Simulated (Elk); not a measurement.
# Cost against accuracy in the optics of CdS (Hawleyite), part 2 of 3

How far do the settings move the optical read-outs of CdS (Hawleyite)?

Elk 11.2.3 (patched build); DFT, LDA, all-electron APW+lo, Dirac cores, scalar-relativistic bands, independent-particle optical response without local fields.

So far. Step 7 (Functional PBE): ε∞ goes from 7.59 to 6.52, at about the same cost with the bands' step included (this step alone took 1.3 s, against 1.5 s). Step 8 (Ground state with TB-mBJ): With TB-mBJ the gap on the mesh is 2.72 eV, against 0.86 eV in the first ground state.

## Step 9: Functional TB-mBJ

The TB-mBJ potential is a meta-GGA potential fitted to gaps; it has no energy functional, so it serves for bands and spectra only.

This step: DFT, mBJ, all-electron APW+lo, Dirac cores, scalar-relativistic bands, independent-particle optical response without local fields (Elk 11.2.3 (patched build)).

Input file elk.in:

```
tasks
  121

optcomp
  1 1

xctype
  100 208 12

metagga
  .true.

nempty
  12

lorbcnd
  .true.

rgkmax
  7.0

swidth
  0.0055124

wplot
  400 100 0
  0.0 0.58799

sppath
  './'

avec
  0.000000000000 5.511386242471 5.511386242471
  5.511386242471 0.000000000000 5.511386242471
  5.511386242471 5.511386242471 0.000000000000

atoms
  2
  'Cd.in'
  1
  0.000000000000 0.000000000000 0.000000000000   0.000 0.000 0.000
  'S.in'
  1
  0.750000000000 0.750000000000 0.750000000000   0.000 0.000 0.000

ngridk
  9 9 9
```

Started as:

```
> OMP_NUM_THREADS=4 elk
```

Numbers of over 12 decimals in the logs are rounded to 6 here.

The log of the run:

```text
┌─────────────────────────────────┐
│ Elk code version 11.2.3 started │
└─────────────────────────────────┘

Info(readinput): parameters set by metagga option
 lmaxi : 2
 gmaxvr :    16.00000000
 nrmtscf :    3.000000000
 msmgmt : 4
 epspot :    1000000.000
 epsengy :   0.1000000000E-05
 rminall :   0.1000000000E-04

┌────────────────────┐
│ Current task : 121 │
└────────────────────┘
Info(checkmt): changed muffin-tin radius of species 1 (Cd) from   2.6000 to   2.5583
Info(checkmt): changed muffin-tin radius of species 2 (S) from   2.2000 to   2.1647

Info(dielectric):
 dielectric tensor written to EPSILON_ij.OUT
 optical conductivity written to SIGMA_ij.OUT
 for components
  i = 1, j = 1

┌──────────────────┐
│ Elk code stopped │
└──────────────────┘
```

Elapsed: 1.6 s, on 4 threads of Intel Xeon at 2.70GHz, shared host; peak memory 0.05 GiB; 5.4 s of CPU time.

Read-outs, printed or worked out from the files:

| Quantity | Value |
| --- | --- |
| electronic dielectric constant ε∞, mean over x, y and z (by symmetry where fewer were run) | 4.346 |
| main peak of Im epsilon, first axis | 7.076 eV |

TB-mBJ gaps from this build of Elk lie 0.1 to 0.25 eV off published all-electron values in test cases.

The Im ε has structure finer than the step of the table below, so its rows give means over 0.5 eV, whole bins alone (the curve runs from 0 to 16.0 eV). Peaks (eV: height): base run 0.88: 2.79, 1.76: 3.23, 3.36: 5.07, 3.96: 6.57, 6.00: 9.97, 7.56: 8.24; functional TB-mBJ 5.32: 4.72, 7.08: 8.14, 8.52: 7.31.

The runs together. Table of Im ε by photon energy; means over each step:

```
photon energy (eV)  base run  functional TB-mBJ
               0.5     0.602             0.0127
               1.0      1.68             0.0272
               1.5      1.53             0.0467
               2.0      1.99             0.0817
               2.5      2.20              0.246
               3.0      3.18              0.521
               3.5      4.10               1.05
               4.0      5.56               1.26
               4.5      4.31               2.07
               5.0      6.01               2.82
               5.5      7.00               4.11
               6.0      8.59               3.86
               6.5      6.77               6.09
               7.0      6.62               7.16
               7.5      7.33               5.64
               8.0      5.04               5.91
               8.5      3.40               6.99
               9.0      2.42               4.61
               9.5      1.91               3.32
              10.0      1.66               2.32
              10.5      1.60               2.00
              11.0      1.62               1.50
              11.5      1.45               1.62
              12.0      1.22               1.57
              12.5      1.02               1.39
              13.0     0.905               1.35
              13.5     0.798               1.02
              14.0     0.994              0.842
              14.5     0.990              0.869
              15.0     0.700              0.772
              15.5     0.555              0.813
```

ε∞ goes from 7.59 to 4.35, at 2.8 times the base run's time with the bands' step included (this step alone took 1.6 s, against 1.5 s).

## Step 10: RPA with local fields, TB-mBJ

Local fields let the induced charge screen the field inside the cell, which as a rule lowers ε, most along directions where the density is uneven.

This step: DFT, mBJ, all-electron APW+lo, Dirac cores, scalar-relativistic bands, RPA, optical limit (Elk 11.2.3 (patched build)).

elk.in, as its differences from that of step 9:

```diff
@@ -1,3 +1,9 @@
 tasks
-  121
+  320
+
+fxctype
+  1
+
+gmaxrf
+  2.0
```

Started as:

```
> OMP_NUM_THREADS=4 elk
```

The log of the run:

```text
┌─────────────────────────────────┐
│ Elk code version 11.2.3 started │
└─────────────────────────────────┘

Info(readinput): parameters set by metagga option
 lmaxi : 2
 gmaxvr :    16.00000000
 nrmtscf :    3.000000000
 msmgmt : 4
 epspot :    1000000.000
 epsengy :   0.1000000000E-05
 rminall :   0.1000000000E-04

┌────────────────────┐
│ Current task : 320 │
└────────────────────┘
Info(checkmt): changed muffin-tin radius of species 1 (Cd) from   2.6000 to   2.5583
Info(checkmt): changed muffin-tin radius of species 2 (S) from   2.2000 to   2.1647

Info(tddftlr):
 Dielectric tensor written to EPSILON_TDDFT_ij.OUT
 Inverse written to EPSINV_TDDFT_ij.OUT
 Macroscopic part written to EPSM_TDDFT_ij.OUT
 for components
  i = 1, j = 1

 Faraday angle parameters Δδ and Δβ written to FARADAY.OUT
 MOKE Kerr angle written to KERR_TDDFT.OUT
 Magnetic linear dichroism (MLD) spectrum written to MLD.OUT

 Note that the q-vector is zero and therefore the head of the
 tensor is a 3 × 3 matrix and the wings are 3 × ngrf matrices

┌──────────────────┐
│ Elk code stopped │
└──────────────────┘
```

Elapsed: 7.3 min, on 4 threads; peak memory 0.18 GiB; 25 min of CPU time.

Numbers from this step:

* electronic dielectric constant ε∞, mean over x, y and z (by symmetry where fewer were run): 3.842
* main peak of Im epsilon, first axis: 7.116 eV

TB-mBJ gaps from this build of Elk lie 0.1 to 0.25 eV off published all-electron values in test cases.

The runs together. The Im ε by photon energy; read off at these points:

```
photon energy (eV)  functional TB-mBJ  RPA with local fields, TB-mBJ
              0.00                  0                              -
              0.50             0.0126                         0.0110
              1.00             0.0270                         0.0236
              1.50             0.0462                         0.0409
              2.00             0.0793                         0.0717
              2.50              0.209                          0.201
              3.00              0.397                          0.382
              3.50              0.930                          0.915
              4.00               1.28                           1.24
              4.50               2.14                           2.01
              5.00               2.60                           2.37
              5.32               4.72                           4.21
              5.50               4.19                           3.85
              6.00               3.80                           3.22
              6.50               6.21                           4.80
              7.00               7.73                           5.15
              7.08               8.14                           5.55
              7.12               8.02                           5.58
              7.50               5.54                           3.77
              8.00               5.63                           3.15
              8.50               7.30                           4.35
              8.72               6.30                           4.88
              9.00               4.42                           3.69
              9.50               3.27                           2.89
              9.60               3.61                           3.21
             10.00               2.20                           2.36
             10.50               2.01                           1.98
             11.00               1.43                           1.46
             11.50               1.68                           1.49
             12.00               1.56                           1.35
             12.50               1.27                           1.19
             13.00               1.29                           1.36
             13.50              0.945                           1.33
             14.00              0.801                          0.924
             14.50              0.872                           1.00
             15.00              0.703                          0.895
             15.50              0.795                          0.909
```

Against “functional TB-mBJ”: ε∞ goes from 4.35 to 3.84 and the main peak goes from 7.08 to 7.12 eV, at 9.8 times that run's time with the bands' step included (this step alone took 7.3 min, against 1.6 s).

## Step 11: Bootstrap kernel, TB-mBJ

The bootstrap kernel takes its long-range strength from the dielectric function itself, with no typed parameter.

This step: DFT, mBJ, all-electron APW+lo, Dirac cores, scalar-relativistic bands, linear-response TDDFT with the bootstrap kernel, optical limit (Elk 11.2.3 (patched build)).

elk.in, as its differences from that of step 10:

```diff
@@ -4,3 +4,3 @@
 fxctype
-  1
+  210
```

Started as:

```
> OMP_NUM_THREADS=4 elk
```

The log of the run:

```text
┌─────────────────────────────────┐
│ Elk code version 11.2.3 started │
└─────────────────────────────────┘

Info(readinput): parameters set by metagga option
 lmaxi : 2
 gmaxvr :    16.00000000
 nrmtscf :    3.000000000
 msmgmt : 4
 epspot :    1000000.000
 epsengy :   0.1000000000E-05
 rminall :   0.1000000000E-04

┌────────────────────┐
│ Current task : 320 │
└────────────────────┘
Info(checkmt): changed muffin-tin radius of species 1 (Cd) from   2.6000 to   2.5583
Info(checkmt): changed muffin-tin radius of species 2 (S) from   2.2000 to   2.1647
Info(tddftlr): done 10 bootstrap iterations
 head of matrix v⁻¹⸍² f_xc v⁻¹⸍² :   0.1867073398
  multiplied by -4π gives α :   -2.346233629

Info(tddftlr):
 Dielectric tensor written to EPSILON_TDDFT_ij.OUT
 Inverse written to EPSINV_TDDFT_ij.OUT
 Macroscopic part written to EPSM_TDDFT_ij.OUT
 for components
  i = 1, j = 1

 Faraday angle parameters Δδ and Δβ written to FARADAY.OUT
 MOKE Kerr angle written to KERR_TDDFT.OUT
 Magnetic linear dichroism (MLD) spectrum written to MLD.OUT

 Note that the q-vector is zero and therefore the head of the
 tensor is a 3 × 3 matrix and the wings are 3 × ngrf matrices

┌──────────────────┐
│ Elk code stopped │
└──────────────────┘
```

Elapsed: 8.4 min, on 4 threads; peak memory 0.18 GiB.

This step gave:

- electronic dielectric constant ε∞, mean over x, y and z (by symmetry where fewer were run): 4.413
- main peak of Im epsilon, first axis: 5.298 eV

TB-mBJ gaps from this build of Elk lie 0.1 to 0.25 eV off published all-electron values in test cases.

The Im ε has structure finer than the step of the table below, so its rows give means over 0.5 eV, whole bins alone (the curve runs from 0.0400 to 16.0 eV). Peaks (eV: height): RPA with local fields, TB-mBJ 5.36: 4.28, 7.12: 5.58, 8.72: 4.88; bootstrap kernel, TB-mBJ 5.28: 6.71, 6.36: 6.51, 7.04: 5.84, 8.60: 4.66.

The runs together. The Im ε by photon energy; means over each step:

```
photon energy (eV)  RPA with local fields, TB-mBJ  bootstrap kernel, TB-mBJ
               0.5                         0.0110                    0.0161
               1.0                         0.0238                    0.0350
               1.5                         0.0414                    0.0619
               2.0                         0.0742                     0.115
               2.5                          0.238                     0.388
               3.0                          0.506                     0.878
               3.5                           1.04                      1.74
               4.0                           1.21                      2.13
               4.5                           1.95                      3.42
               5.0                           2.54                      4.38
               5.5                           3.75                      5.30
               6.0                           3.27                      4.61
               6.5                           4.67                      5.80
               7.0                           5.01                      5.33
               7.5                           3.87                      3.57
               8.0                           3.26                      3.40
               8.5                           4.34                      4.38
               9.0                           4.10                      3.56
               9.5                           3.24                      2.75
              10.0                           2.51                      2.06
              10.5                           2.03                      1.75
              11.0                           1.49                      1.31
              11.5                           1.44                      1.33
              12.0                           1.40                      1.31
              12.5                           1.29                      1.22
              13.0                           1.37                      1.31
              13.5                           1.29                      1.20
              14.0                           1.01                     0.932
              14.5                           1.05                     0.993
              15.0                          0.996                     0.916
              15.5                          0.896                     0.825
```

Against “RPA with local fields, TB-mBJ”: ε∞ goes from 3.84 to 4.41 and the main peak, at 7.12 eV before, now lies at 5.30 eV (another peak of like height takes the lead), at about the same cost with the bands' step included (this step alone took 8.4 min, against 7.3 min).

## Step 12: Ground state with TB-mBJ and spin-orbit coupling

This step: DFT, mBJ, all-electron APW+lo, Dirac cores, scalar-relativistic bands with second-variational spin-orbit coupling, ground state (Elk 11.2.3 (patched build)).

elk.in, as its differences from that of step 11:

```diff
@@ -1,12 +1,4 @@
 tasks
-  320
-
-fxctype
-  210
-
-gmaxrf
-  2.0
-
-optcomp
-  1 1
+  1
+  120
 
@@ -27,8 +19,16 @@
 
+spinorb
+  .true.
+
+cmagz
+  .true.
+
 swidth
-  0.0055124
+  0.0018375
 
-wplot
-  400 100 0
-  0.0 0.58799
+maxscl
+  100
+
+epsengy
+  1e-05
```

Started as:

```
> OMP_NUM_THREADS=4 elk
```

The log of the run:

```text
     :   0.9831139417E-23
 total moment                :  -0.4007165309E-20

Tran-Blaha '09 constant c :    1.290179254

RMS change in Kohn-Sham potential (target) :   0.7680195404E-01 (   1000000.000    )
Absolute change in total energy (target)   :   0.4536314855E-03 (  0.1000000000E-04)

[... 19 loops left out ...]

┌──────────────────┐
│ Loop number : 22 │
└──────────────────┘

Energies :
 Fermi                       :     0.149532
 sum of occupied eigenvalues :     -3592.7610978772
 electron kinetic            :      6275.8863465740
[...]
total charge                :    64.00000000
 error                       :   0.8317494192E-03

Moments :
 interstitial                :   0.8178326107E-21
 muffin-tins
  species : 1 (Cd)
   atom 1                    :   0.7201075067E-23
  species : 2 (S)
   atom 1                    :   0.1096747698E-22
 total in muffin-tins        :   0.1816855205E-22
 total moment                :   0.8360011628E-21

Tran-Blaha '09 constant c :    1.290260545

┌──────────────────────────────┐
│ Self-consistent loop stopped │
└──────────────────────────────┘

Warning : core states of species 1 leak from the muffin-tin :   0.2837681092E-03

Wrote STATE.OUT
[key lines of the parts left out:]
total energy                :     -5814.4508900536
```

It took 4.7 min on 4 threads; peak memory 0.51 GiB.

Read-outs, printed or worked out from the files:

```
Fermi energy           : 4.069 eV
DOS at the Fermi level : 1.99e-9 states/eV/cell
gap on the k-mesh      : 2.704 eV
direct gap on the mesh : 2.704 eV
total moment           : 8.36e-22 μB
```

With TB-mBJ and spin-orbit coupling the gap on the mesh is 2.70 eV, against 0.86 eV in the first ground state.

(Part 2 of 3 ends here.)

[Machine, clock and banner lines and Python warnings are left out of the logs.]

[Logs are printed without paths, hosts, clocks, repeated set-up lines and the standing remarks that a program may print on its own settings, such as how far it seeks lower states.]

[Hosts, paths, dates, database ids (printed as entryN), source tags and the programs' standing remarks are cut or masked in the printed files.]
